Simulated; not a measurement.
# Mn3ZnC (Pm-3m): the cell at rest

Task: relax Mn3ZnC (Pm-3m) tightly.

Calculated with an electronic-structure code; DFT PBEsol, scalar-relativistic, plane waves, PAW; PAW set soft_1.

Report form: the programs' logs are mostly left out.

In doubt: warnings of the run leave room for a lower electronic state (steps 3, 4, 5), so energies may not be the lowest and differences between runs may mislead.

## Step 1: Starting point

Symmetry: Pm-3m, No. 221, cubic system. The conventional cell has a = 3.876 Å, b = 3.876 Å, c = 3.876 Å, α = 90.00°, β = 90.00°, γ = 90.00°. Mn has 2 C at 1.94 Å and 8 Mn at 2.74 Å and 4 Zn at 2.74 Å nearest. Nearest to Zn lie 12 Mn at 2.74 Å. Nearest to C lie 6 Mn at 1.94 Å. Farther neighbours are not listed.

## Step 2: A magnetic order at the starting cell, 5 atoms

Phonons depend on the magnetic state, so simple orders are compared first, at the starting cell. This run starts ferromagnetic.

File input.yaml:

```yaml
crystal:
  lattice:
    - [3.875537, 0.0, 0.0]
    - [0.0, 3.875537, 0.0]
    - [0.0, 0.0, 3.875537]
  atoms:
    - { symbol: Mn, position: [0.0, 0.5, 0.5], spin: 4.0 }
    - { symbol: Mn, position: [0.5, 0.5, 0.0], spin: 4.0 }
    - { symbol: Mn, position: [0.5, 0.0, 0.5], spin: 4.0 }
    - { symbol: Zn, position: [0.0, 0.0, 0.0] }
    - { symbol: C, position: [0.5, 0.5, 0.5] }
kpoints:
  mp_grid: { grid: [8, 8, 8] }
hamiltonian:
  xc: pbesol
  pseudopotentials: { kind: paw, paw: { folder: soft_1 }, xc_functional: pbe }
scf:
  occupations: { method: gaussian, width: 0.05 }
  max_iter: 100
output:
  forces: true
  stress: true
  eigenvalues: true
  populations: true
magnetization:
  spin_polarized: true
```

The run is started by

```bash
$ dft run input.yaml --threads 4 --pin off --max-ram 10240MiB --backend cpu --events-out ev --progress --plain --runs-dir out
```

It took 4.6 s on 4 threads of Arm Neoverse V2, shared host; peak memory 0.48 GiB.

Numbers from this step:

```yaml
magnetization: 6.951 μB
absolute_magnetization: 7.681 μB
site_moments: 2.083, 2.083, 2.083, -0.07079, -0.1659 μB
pressure: -8.773 GPa
volume_per_atom: 11.64 Å³
gap_on_the_k_mesh: 0 eV
```

The cell carries a net spin moment of 6.95 μB and an absolute one of 7.68 μB.

## Step 3: A magnetic order at the starting cell, 10 atoms

Phonons depend on the magnetic state, so simple orders are compared first, at the starting cell. This run starts antiferromagnetic, q = (0.5, 0.5, 0.5).

System of this step: Mn3ZnC (Pm-3m). It takes space group Pm-3m (No. 221, cubic). The conventional cell has a = 3.876 Å, b = 3.876 Å, c = 3.876 Å, α = 90.00°, β = 90.00°, γ = 90.00°. Mn has 2 C at 1.94 Å and 8 Mn at 2.74 Å and 4 Zn at 2.74 Å nearest. Zn has 12 Mn at 2.74 Å nearest. Nearest to C lie 6 Mn at 1.94 Å. Farther neighbours are not listed.

input.yaml, the sections that differ from step 2:

```yaml
crystal:
  lattice:
    - [3.875537, 3.875537, 0.0]
    - [3.875537, 0.0, 3.875537]
    - [3.875537, 0.0, -3.875537]
  atoms:
    - { symbol: Mn, position: [0.5, 0.0, 0.5], spin: 4.0 }
    - { symbol: Mn, position: [0.5, 0.5, 0.0], spin: -4.0 }
    - { symbol: Mn, position: [0.5, 0.0, 0.0], spin: 4.0 }
    - { symbol: Mn, position: [0.5, 0.5, 0.5], spin: -4.0 }
    - { symbol: Mn, position: [0.0, 0.5, 0.0], spin: 4.0 }
    - { symbol: Mn, position: [0.0, 0.0, 0.5], spin: -4.0 }
    - { symbol: Zn, position: [0.0, 0.0, 0.0] }
    - { symbol: Zn, position: [0.0, 0.5, 0.5] }
    - { symbol: C, position: [0.5, 0.25, 0.75] }
    - { symbol: C, position: [0.5, 0.75, 0.25] }
# kpoints, hamiltonian, scf, output, magnetization: as in step 2
```

Elapsed: 3.5 min, on 4 threads; peak memory 3.9 GiB; 14 min of CPU time.

This step gave:

| Quantity | Value |
| --- | --- |
| magnetization | -0.9118 μB |
| absolute magnetization | 12.00 μB |
| pressure | -13.26 GPa |

The cell carries a net spin moment of 0.91 μB and an absolute one of 12.00 μB.

## Step 4: A magnetic order at the starting cell, 10 atoms (run 2)

Phonons depend on the magnetic state, so simple orders are compared first, at the starting cell. This run starts antiferromagnetic, q = (0, 0, 0.5).

input.yaml, the sections that differ from step 3:

```yaml
crystal:
  lattice:
    - [3.875537, 0.0, 0.0]
    - [0.0, 3.875537, 0.0]
    - [0.0, 0.0, 7.751074]
  atoms:
    - { symbol: Mn, position: [0.0, 0.5, 0.25], spin: 4.0 }
    - { symbol: Mn, position: [0.0, 0.5, 0.75], spin: -4.0 }
    - { symbol: Mn, position: [0.5, 0.5, 0.0], spin: 4.0 }
    - { symbol: Mn, position: [0.5, 0.5, 0.5], spin: -4.0 }
    - { symbol: Mn, position: [0.5, 0.0, 0.25], spin: 4.0 }
    - { symbol: Mn, position: [0.5, 0.0, 0.75], spin: -4.0 }
    - { symbol: Zn, position: [0.0, 0.0, 0.0] }
    - { symbol: Zn, position: [0.0, 0.0, 0.5] }
    - { symbol: C, position: [0.5, 0.5, 0.25] }
    - { symbol: C, position: [0.5, 0.5, 0.75] }
kpoints:
  mp_grid: { grid: [8, 8, 4] }
# hamiltonian, scf, output, magnetization: as in step 3
```

Run time: 33 s. Hardware: 4 threads; peak memory 0.91 GiB; 2.1 min of CPU time.

The cell carries a net spin moment of 0.00 μB and an absolute one of 13.24 μB, so the moments cancel.

## Step 5: A magnetic order at the starting cell, 10 atoms (run 3)

Phonons depend on the magnetic state, so simple orders are compared first, at the starting cell. This run starts antiferromagnetic, q = (0.5, 0.5, 0).

input.yaml, the sections that differ from step 4:

```yaml
crystal:
  lattice:
    - [0.0, 0.0, -3.875537]
    - [-3.875537, -3.875537, 0.0]
    - [-3.875537, 3.875537, 0.0]
  atoms:
    - { symbol: Mn, position: [0.5, 0.25, 0.75], spin: -4.0 }
    - { symbol: Mn, position: [0.5, 0.75, 0.25], spin: 4.0 }
    - { symbol: Mn, position: [0.0, 0.0, 0.5], spin: -4.0 }
    - { symbol: Mn, position: [0.0, 0.5, 0.0], spin: 4.0 }
    - { symbol: Mn, position: [0.5, 0.25, 0.25], spin: -4.0 }
    - { symbol: Mn, position: [0.5, 0.75, 0.75], spin: 4.0 }
    - { symbol: Zn, position: [0.0, 0.5, 0.5] }
    - { symbol: Zn, position: [0.0, 0.0, 0.0] }
    - { symbol: C, position: [0.5, 0.0, 0.5] }
    - { symbol: C, position: [0.5, 0.5, 0.0] }
kpoints:
  mp_grid: { grid: [8, 6, 6] }
# hamiltonian, scf, output, magnetization: as in step 4
```

Wall time 54 s (4 threads); peak memory 1.3 GiB.

The cell carries a net spin moment of 0.00 μB and an absolute one of 13.79 μB, so the moments cancel.

## Step 6: The orders compared

An antiferromagnetic start is carried into the relaxation if it ends more than 3 meV per atom below the ferromagnetic start.

Numbers from this step:

```
start carried on : ferromagnetic
```

Orders, by row:

| starting order | atoms | energy from the first start (meV/atom) | largest moment (μB) | gap on mesh (eV) | net moment of the cell (μB) | order kept |
| --- | --- | --- | --- | --- | --- | --- |
| ferromagnetic | 5 | 0 | 2.08 | 0 | 6.95 | yes |
| antiferromagnetic, q = (0.5, 0.5, 0.5) | 10 | 34.9 | 1.78 | 0 | -0.91 | no |
| antiferromagnetic, q = (0, 0, 0.5) | 10 | 31.2 | 1.83 | 0 | 0 | yes |
| antiferromagnetic, q = (0.5, 0.5, 0) | 10 | 26.4 | 2.2 | 0 | 0 | yes |

The start carried on is the ferromagnetic one.

## Step 7: Probe on a coarse mesh

A quick single point on a coarse mesh tells whether the cell has a gap and how far it is from rest, which sets the k mesh and smearing that follow.

System of this step: Mn3ZnC (Pm-3m). It takes space group Pm-3m (No. 221, cubic). Conventional cell: a = 3.876 Å, b = 3.876 Å, c = 3.876 Å, α = 90.00°, β = 90.00°, γ = 90.00°. Nearest to Mn lie 2 C at 1.94 Å and 8 Mn at 2.74 Å and 4 Zn at 2.74 Å. Zn has 12 Mn at 2.74 Å nearest. Nearest to C lie 6 Mn at 1.94 Å. Farther neighbours are not listed.

input.yaml, the sections that differ from step 5:

```yaml
crystal:
  lattice:
    - [3.875537, 0.0, 0.0]
    - [0.0, 3.875537, 0.0]
    - [0.0, 0.0, 3.875537]
  atoms:
    - { symbol: Mn, position: [0.0, 0.5, 0.5], spin: 4.0 }
    - { symbol: Mn, position: [0.5, 0.5, 0.0], spin: 4.0 }
    - { symbol: Mn, position: [0.5, 0.0, 0.5], spin: 4.0 }
    - { symbol: Zn, position: [0.0, 0.0, 0.0] }
    - { symbol: C, position: [0.5, 0.5, 0.5] }
kpoints:
  mp_grid: { grid: [6, 6, 6] }
scf:
  occupations: { method: gaussian, width: 0.1 }
  lower_state_search: "off"
# hamiltonian, output, magnetization: as in step 5
```

The job ended after 2.1 s (4 threads; peak memory 0.39 GiB).

Numbers from this step:

* magnetization: 6.923 μB
* absolute magnetization: 7.648 μB
* site moments: 2.074, 2.074, 2.074, -0.06968, -0.1653 μB
* pressure: -8.878 GPa

The coarse mesh shows no gap and a pressure of -8.9 GPa.

## Step 8: Rough relaxation

The start is far from rest, so a relaxation with loose tolerances brings it close first.

input.yaml, the sections that differ from step 7:

```yaml
crystal:
  lattice:
    - [3.875537, 0.0, 0.0]
    - [0.0, 3.875537, 0.0]
    - [0.0, 0.0, 3.875537]
  atoms:
    - { symbol: Mn, position: [0.0, 0.5, 0.5], spin: 2.28 }
    - { symbol: Mn, position: [0.5, 0.5, 0.0], spin: 2.28 }
    - { symbol: Mn, position: [0.5, 0.0, 0.5], spin: 2.28 }
    - { symbol: Zn, position: [0.0, 0.0, 0.0] }
    - { symbol: C, position: [0.5, 0.5, 0.5], spin: -0.18 }
scf:
  occupations: { method: gaussian, width: 0.1 }
relax:
  adjacent_minimum: "off"
  f_tol: 0.05
  max_steps: 80
  cell: { stress_tol: 0.5 }
# kpoints, hamiltonian, output, magnetization: as in step 7
```

Elapsed: 16 s, on 4 threads; peak memory 0.41 GiB; 57 s of CPU time.

Step by step:

| step | energy less that of the first step (eV) | largest force component (eV/Å) | pressure (GPa) | volume (Å³) |
| --- | --- | --- | --- | --- |
| 1 | 0.0000 | 0.0000 | -8.88 | 58.21 |
| 2 | -0.0742 | 0.0000 | -3.97 | 56.45 |
| 3 | -0.0987 | 0.0000 | -2.88 | 55.10 |
| 4 | -0.0569 | 0.0000 | 9.53 | 51.84 |
| 5 | -0.1115 | 0.0000 | -1.15 | 54.31 |
| 6 | -0.1133 | 0.0000 | 0.66 | 53.81 |
| 7 | -0.1133 | 0.0000 | 0.03 | 53.98 |
| 8* | -0.1066 | 0.0000 | -0.07 | 53.98 |

Relaxation steps marked * repeat the geometry before them on a plane-wave basis chosen anew for their cell, so energy and pressure can jump there. Relaxation step 4 was tried and not accepted.

The run keeps the 48 symmetry operations that it works with, so distortions that break them were not tested.

| conventional cell, symmetrised | before | after | change |
| --- | --- | --- | --- |
| a (Å) | 3.876 | 3.779 | -2.5 % |
| b (Å) | 3.876 | 3.779 | -2.5 % |
| c (Å) | 3.876 | 3.779 | -2.5 % |
| volume (Å³/atom) | 11.64 | 10.80 | -7.3 % |

Final coordinates:

```cif
data_structure
_symmetry_space_group_name_H-M 'P 1'
_symmetry_Int_Tables_number 1
_cell_length_a 3.7792
_cell_length_b 3.7792
_cell_length_c 3.7792
_cell_angle_alpha 90.000
_cell_angle_beta 90.000
_cell_angle_gamma 90.000
_cell_volume 53.98
loop_
_atom_site_label
_atom_site_type_symbol
_atom_site_fract_x
_atom_site_fract_y
_atom_site_fract_z
_atom_site_occupancy
Mn1 Mn 0.00000 0.50000 0.50000 1
Mn2 Mn 0.50000 0.50000 0.00000 1
Mn3 Mn 0.50000 0.00000 0.50000 1
Zn4 Zn 0.00000 0.00000 0.00000 1
C5 C 0.50000 0.50000 0.50000 1
```

This step gave:

```
magnetization          : 5.274 μB
absolute magnetization : 5.730 μB
site moments           : 1.540, 1.540, 1.540, -0.02564, -0.1074 μB
pressure               : -0.07010 GPa
volume per atom        : 10.80 Å³
```

In this step the volume went from 11.64 to 10.80 Å³/atom.

## Step 9: Relaxation

The cell and atoms are relaxed, since residual forces and stress would shift the frequencies.

input.yaml, the sections that differ from step 8:

```yaml
crystal:
  lattice:
    - [3.7792332801, 0.0, 0.0]
    - [0.0, 3.7792332801, 0.0]
    - [0.0, 0.0, 3.7792332801]
  atoms:
    - { symbol: Mn, position: [0.0, 0.5, 0.5], spin: 1.69 }
    - { symbol: Mn, position: [0.5, 0.5, 0.0], spin: 1.69 }
    - { symbol: Mn, position: [0.5, 0.0, 0.5], spin: 1.69 }
    - { symbol: Zn, position: [0.0, 0.0, 0.0] }
    - { symbol: C, position: [0.5, 0.5, 0.5], spin: -0.12 }
kpoints:
  mp_grid: { grid: [10, 10, 10] }
output:
  forces: true
  stress: true
  eigenvalues: true
  populations: true
  write_density: true
  write_potential: true
  elf: true
  volumetric_format: npy
relax:
  adjacent_minimum: "off"
  f_tol: 0.005
  max_steps: 80
  cell: { stress_tol: 0.05 }
# hamiltonian, scf, magnetization: as in step 8
```

Elapsed: 18 s, on 4 threads; peak memory 0.51 GiB.

Little changed from the start: no atom moved by 0.005 Å and no cell edge by 0.1 %.

This step gave:

| Property | Result |
| --- | --- |
| magnetization | 5.469 μB |
| absolute magnetization | 5.938 μB |
| site moments | 1.597, 1.597, 1.597, -0.02661, -0.1111 μB |
| pressure | 0.01448 GPa |
| volume per atom | 10.83 Å³ |

Spin density in the ac plane at fractional y = 0.500, with atoms of Mn and C within 0.2 Å of it.

Values in e/Å³, 14 rows by 14 columns, each cell a mean:
```
 0.0  0.0  0.0  0.1  0.2  0.6  1.7  2.2  1.4  0.4  0.1  0.0  0.0  0.0
 0.0  0.0  0.0  0.0  0.1  0.2  0.6  0.7  0.4  0.2  0.1  0.0  0.0  0.0
 0.0  0.0  0.0  0.0  0.0  0.1  0.1  0.2  0.1  0.1  0.0  0.0  0.0  0.0
 0.2  0.1  0.1  0.0  0.0  0.0  0.0  0.0  0.0  0.0  0.0  0.0  0.1  0.1
 0.7  0.4  0.1  0.0  0.0  0.0  0.0  0.0  0.0  0.0  0.0  0.1  0.2  0.4
 2.1  1.1  0.3  0.1  0.0  0.0 -0.1 -0.1 -0.1  0.0  0.0  0.1  0.4  1.4
 3.4  1.8  0.5  0.1  0.0 -0.1 -0.1 -0.1 -0.1  0.0  0.0  0.2  0.7  2.2
 2.6  1.4  0.4  0.1  0.0 -0.1 -0.1 -0.1 -0.1  0.0  0.0  0.1  0.6  1.7
 0.9  0.5  0.2  0.0  0.0  0.0 -0.1 -0.1  0.0  0.0  0.0  0.1  0.2  0.6
 0.2  0.1  0.1  0.0  0.0  0.0  0.0  0.0  0.0  0.0  0.0  0.0  0.1  0.2
 0.1  0.0  0.0  0.0  0.0  0.0  0.1  0.1  0.1  0.0  0.0  0.0  0.0  0.1
 0.0  0.0  0.0  0.0  0.1  0.2  0.4  0.5  0.3  0.1  0.1  0.0  0.0  0.0
 0.0  0.0  0.0  0.0  0.1  0.5  1.4  1.8  1.1  0.4  0.1  0.0  0.0  0.0
 0.0  0.0  0.0  0.1  0.2  0.9  2.6  3.4  2.1  0.7  0.2  0.0  0.0  0.0
```
Columns run along a (3.8 Å), rows up along c (3.8 Å). Atoms in or near the plane, at fractional coordinates: Mn at (0.00, 0.50), Mn at (0.50, 0.00), C at (0.50, 0.50).

Valence density in the ac plane at fractional y = 0.500, with atoms of Mn and C within 0.2 Å of it. It is the smooth field of the valence electrons, not physical close to the nuclei.

Ten steps, logarithmic in the rise over the least value, from '_' (0 e/Å³) to '@' (25 e/Å³), each cell a mean:
```
______..--**%%@@%%++::______
________::==**##**--..______
________..::--==--::..______
--::......::::::::........::
**++--..::::------::..::--++
%%##++::::--======--::--**%%
@@%%**------======--::==##@@
@@%%++--::--======--::--**%%
##**==::::--------::::::==**
----......::::--::::....::--
....____..::----::....____..
________..==++**++--..______
______..--**%%%%##++::______
______..--##@@@@%%**--______
```
Columns run along a (3.8 Å), rows up along c (3.8 Å). Atoms in or near the plane, at fractional coordinates: Mn at (0.00, 0.50), Mn at (0.50, 0.00), C at (0.50, 0.50).

ELF in the ac plane at fractional y = 0.500, with atoms of Mn and C within 0.2 Å of it. It is the smooth field of the valence electrons, not physical close to the nuclei.

Ten even steps from '_' (0.05) to '@' (0.77), each cell a mean:
```
------..::++%%@@##==::::----
------::..--++**++::..::----
..::::--::::::--::::::--::::
::::..--==++++++++++==::..::
++==::::**%%@@%%@@%%++::::==
%%##==::**@@++==##@@++::++##
@@%%++--**%%::__==%%++--**@@
@@##==::**%%==::++@@++::++%%
**++::::**@@%%%%@@%%++::--++
--::..::++**********==::..::
....::--::::::--::::----::..
::----::..::==++==::..::----
------..::++##%%##==::::----
----::..--**@@@@%%++::..----
```
Columns run along a (3.8 Å), rows up along c (3.8 Å). Atoms in or near the plane, at fractional coordinates: Mn at (0.00, 0.50), Mn at (0.50, 0.00), C at (0.50, 0.50).

In this step the volume went from 10.80 to 10.83 Å³/atom.

## Step 10: Relaxing to small forces for the phonons

Phonons need a cell at rest on their own settings, so the relaxation is repeated with tight tolerances on forces and stress on the k mesh and occupations of the first response run.

File input.yaml:

```yaml
crystal:
  lattice:
    - [3.7827306696, 0.0, 0.0]
    - [0.0, 3.7827306696, 0.0]
    - [0.0, 0.0, 3.7827306696]
  atoms:
    - { symbol: Mn, position: [0.0, 0.5, 0.5], spin: 1.76 }
    - { symbol: Mn, position: [0.5, 0.5, 0.0], spin: 1.76 }
    - { symbol: Mn, position: [0.5, 0.0, 0.5], spin: 1.76 }
    - { symbol: Zn, position: [0.0, 0.0, 0.0] }
    - { symbol: C, position: [0.5, 0.5, 0.5], spin: -0.12 }
kpoints:
  mp_grid: { grid: [12, 12, 12] }
hamiltonian:
  xc: pbesol
  pseudopotentials: { kind: paw, paw: { folder: soft_1 }, xc_functional: pbe }
scf:
  occupations: { method: gaussian, width: 0.15 }
output:
  forces: true
  stress: true
  eigenvalues: true
  populations: true
magnetization:
  spin_polarized: true
relax:
  adjacent_minimum: "off"
  f_tol: 0.001
  max_steps: 60
  cell: { stress_tol: 0.01 }
```

It took 25 s on 4 threads; peak memory 0.59 GiB; 95 s of CPU time.

Little changed from the start: no atom moved by 0.005 Å and no cell edge by 0.1 %.

This step gave:

| Quantity | Value |
| --- | --- |
| magnetization | 5.473 μB |
| absolute magnetization | 5.945 μB |
| site moments | 1.599, 1.599, 1.599, -0.02739, -0.1114 μB |
| pressure | 0.001583 GPa |

The forces vanish by symmetry and the pressure is 0.002 GPa, within the tolerances set. The cell now holds 10.83 Å³/atom.

## Step 11: Results

| Property | Result |
| --- | --- |
| space group after relaxation (within 0.01 Å) | Pm-3m |
| lattice constant a | 3.783 Å |
| lattice constant b | 3.783 Å |
| lattice constant c | 3.783 Å |
| volume per atom | 10.8 Å³ |

In words: The forces vanish by symmetry and the pressure is 0.002 GPa, within the tolerances set. The cell now holds 10.83 Å³/atom. The relaxation keeps the symmetry of its start, so it says nothing on stability against lower symmetry. The magnetic state is the one that the run reached from its starting moments; a lower one was not ruled out. The PAW files were made for PBE and serve the other functionals too.

[Logs are printed without paths, hosts, clocks, repeated set-up lines and the standing remarks that a program may print on its own settings, such as how far it seeks lower states.]

[Hosts, paths, dates, database ids (printed as entryN), source tags and the programs' standing remarks are cut or masked in the printed files.]
